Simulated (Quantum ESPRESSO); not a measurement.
# Energy-loss spectra of NaF (Villiaumite) at finite momentum, part 2 of 2

What would EELS show for NaF (Villiaumite) at finite q?

Quantum ESPRESSO 7.5; DFT, PBE, plane waves with norm-conserving potentials (PseudoDojo), scalar-relativistic, Liouville-Lanczos linear response at finite momentum transfer.

So far. Step 2 (Ground state): There is a gap, 6.32 eV on this mesh (points off the mesh can give less).

## (4) Loss function, TDDFT (continued)

|q| = 0.30 Å⁻¹. The momentum lies along (1.00, 0.00, 0.00); sum at mesh points, not converged in k. Loss function −Im 1/ε(q,E), q = 0.30 Å⁻¹ against energy loss; read off at these points:

```csv
energy loss (eV),"loss function −Im 1/ε(q,E), q = 0.30 Å⁻¹"
0.0,0
1.0,7.7e-4
2.0,0.00160
3.0,0.00257
4.0,0.00382
5.0,0.00562
6.0,0.00878
7.0,0.0176
8.0,0.0755
9.0,0.135
10.0,0.179
11.0,0.216
12.0,0.250
13.0,0.283
14.0,0.320
15.0,0.362
16.0,0.410
17.0,0.465
18.0,0.519
19.0,0.559
19.8,0.569
20.0,0.568
21.0,0.537
22.0,0.476
23.0,0.407
24.0,0.345
25.0,0.298
26.0,0.266
27.0,0.247
28.0,0.242
29.0,0.247
30.0,0.264
31.0,0.290
32.0,0.323
33.0,0.356
34.0,0.378
34.6,0.381
35.0,0.379
36.0,0.361
37.0,0.332
38.0,0.301
39.0,0.275
40.0,0.255
```

## (5) Loss function, RPA

The inverse dielectric function at finite momentum is what electrons and inelastic X-rays measure.

Input file eels.in:

```
&lr_input
  prefix = 'x'
  outdir = './tmp'
  restart = .false.
/
&lr_control
  calculator = 'lanczos'
  itermax = 300
  q1 = 0.15666
  q2 = 0.0
  q3 = 0.0
  approximation = 'RPA_with_CLFE'
  pseudo_hermitian = .true.
/
```

Input file spectrum.in:

```
&lr_input
  prefix = 'x'
  outdir = './tmp'
  eels = .true.
  itermax0 = 300
  itermax = 20000
  extrapolation = 'osc'
  epsil = 0.02205
  units = 1
  start = 0.0
  end = 40
  increment = 0.08
/
```

Command:

```bash
mpirun -n 4 turbo_eels.x -nk 4 -in eels.in
turbo_spectrum.x -in spectrum.in
```

The program printed:

```text
[banner, memory and clock lines left out]

     IMPORTANT: XC functional enforced from input :
     Exchange-correlation= PBE
                           (   1   4   3   4   0   0   0)
     Any further DFT definition will be discarded

     G-vector sticks info

     I. Timrov, N. Vast, R. Gebauer, and S. Baroni,
     Electron energy loss and inelastic x-ray scattering cross sections
     from time-dependent density-functional perturbation theory
     Phys. Rev. B 88, 064301 (2013); ibid. 91, 139901 (2015).

     I. Timrov, N. Vast, R. Gebauer, and S. Baroni,
[...]
Lanczos iteration:    299
     alpha(00000299)=  0.000000
     beta (00000299)= 46.170837
     gamma(00000299)= 46.170837
     z1=       1  0.000000000000000E+00  0.000000000000000E+00

     Lanczos iteration:    300
     alpha(00000300)=  0.000000
     beta (00000300)= 46.961870
     gamma(00000300)= 46.961870
     z1=       1 -0.278737133357189E-02 -0.411532576617641E-14
     End of Lanczos iterations

     Finished linear response calculation...

                                        0.00s GPU  (     150 calls)
                                        0.00s GPU  (    3750 calls)

     US routines

     EELS routines
                                        0.00s GPU  (     150 calls)
```

Elapsed: 1.9 min, on 4 MPI ranks of Arm Neoverse V2, shared host; peak memory 0.14 GiB; 7.6 min of CPU time.

Numbers from this step:

| Item | Value |
| --- | --- |
| f-sum rule violated by | 82.11 % |

|q| = 0.30 Å⁻¹. The momentum lies along (1.00, 0.00, 0.00); sum at mesh points, not converged in k. The loss function −Im 1/ε(q,E), q = 0.30 Å⁻¹ by energy loss; read off at these points:

```csv
energy loss (eV),"loss function −Im 1/ε(q,E), q = 0.30 Å⁻¹"
0.0,0
2.0,0.00148
4.0,0.00352
6.0,0.00796
8.0,0.0652
10.0,0.167
12.0,0.233
14.0,0.299
16.0,0.384
18.0,0.485
20.0,0.529
22.0,0.445
24.0,0.324
26.0,0.249
28.0,0.224
30.0,0.242
32.0,0.297
34.0,0.358
35.0,0.368
36.0,0.360
38.0,0.308
40.0,0.260
```

The centre of weight of the strongest loss peak stays at 19.4 eV, at about the same cost.

## (6) Summary of results

```json
{
 "centre of weight of the strongest loss peak in the window (loss function, TDDFT, q = 0.30 per Å)": "19.4 eV",
 "centre of weight of the strongest loss peak in the window (loss function, RPA, q = 0.30 per Å)": "19.4 eV"
}
```

The centre of weight of the loss peak changes by under 1 % in “loss function, RPA”. At q = 0.30 Å⁻¹ the loss function has distinct maxima near 19.7 eV and 34.6 eV. Heights and fine structure depend on the k-mesh and the broadening typed, and on the length of the Lanczos chain. The window ends at 40 eV, and stronger loss can lie above it. Excitons are missing, and the PBE gap shifts the onset of loss.

[Machine, clock, banner and «Message from routine» lines are left out of the logs.]

[Logs are printed without paths, hosts, clocks, repeated set-up lines and the standing remarks that a program may print on its own settings, such as how far it seeks lower states.]

[Hosts, paths, dates, database ids (printed as entryN), source tags and the programs' standing remarks are cut or masked in the printed files.]
